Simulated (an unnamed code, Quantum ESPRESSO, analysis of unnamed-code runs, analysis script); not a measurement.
Entries from a set of simulations; values are calculated unless marked as measured. Some values are withheld and marked by numbers in brackets.

**Br_i in KBr (Fm-3m): levels and formation energies (Quantum ESPRESSO)**

The cell holds 55 atoms: 27 K and 28 Br. Its edges and angles: a = 13.515 Å, b = 13.515 Å, c = 13.515 Å, α = 60.0°, β = 60.0°, γ = 60.0°. It derives from KBr (space group Fm-3m). Nearest the centre at fractional (0.083, 0.750, 0.750): Br55 at 1.63 Å, Br54 at 2.64 Å, K35 at 2.75 Å, K13 at 2.78 Å, Br18 at 2.79 Å, Br12 at 2.79 Å, K5 at 3.29 Å, K17 at 3.30 Å. The cell carries charge +1.

| Property | Result |
| --- | --- |
| method | Quantum ESPRESSO plane-wave DFT, LDA, GBRV 1.5 LDA potentials; relaxation of all atoms of a defect supercell at fixed charge in a uniform background (and 2 further levels or steps) |
| program | Quantum ESPRESSO 7.5 and analysis script |
| settings of one run | k points one point (1/4, 1/4, 1/4), cutoff 544.228 eV, 223 bands, potential files Br: br_lda_v1.4.uspp.F.UPF, K: k_lda_v1.4.uspp.F.UPF, valence Br: 7.0, K: 9.0 e, potential kinds Br: us, K: us, LDA form PZ81, twin task dl-e1d0e13bcceec99d, cell from the host's, relaxed in a run of its own |
| cost | 3 runs, 82 min in all on 2 MPI ranks of Arm Neoverse V1, shared host (the runs of this entry) |
| notes | The cell carries charge +1 in a uniform background. The program’s warnings: SCF correction compared to forces is large. Keep in mind: one k-point off the zone centre stands for the whole zone; LDA makes the gap too small and tends to spread out bound carriers. |
| gap of the host | [1] |
| level (plus 1/0) | 1.30 eV above the valence top |
| level (0/minus 1) | 2.05 eV above the valence top |
| formation energy at charge plus 1, Fermi level at the valence top, the exchanged atoms from their elements | 0.15 eV |
| formation energy at charge 0, Fermi level at the valence top, the exchanged atoms from their elements | 1.45 eV |
| formation energy at charge minus 1, Fermi level at the valence top, the exchanged atoms from their elements | 3.50 eV |

Fill in the bracketed values.

[1] gap of the host (KBr): 4.32 eV. With Quantum ESPRESSO, Br_i has (+1/0) at 1.30 and (0/−1) at 2.05 eV above the valence top, in a gap of 4.32 eV (charges −1 to +1 were run).

[Hosts, paths, dates, database ids (printed as entryN), source tags and the programs' standing remarks are cut or masked in the printed files.]
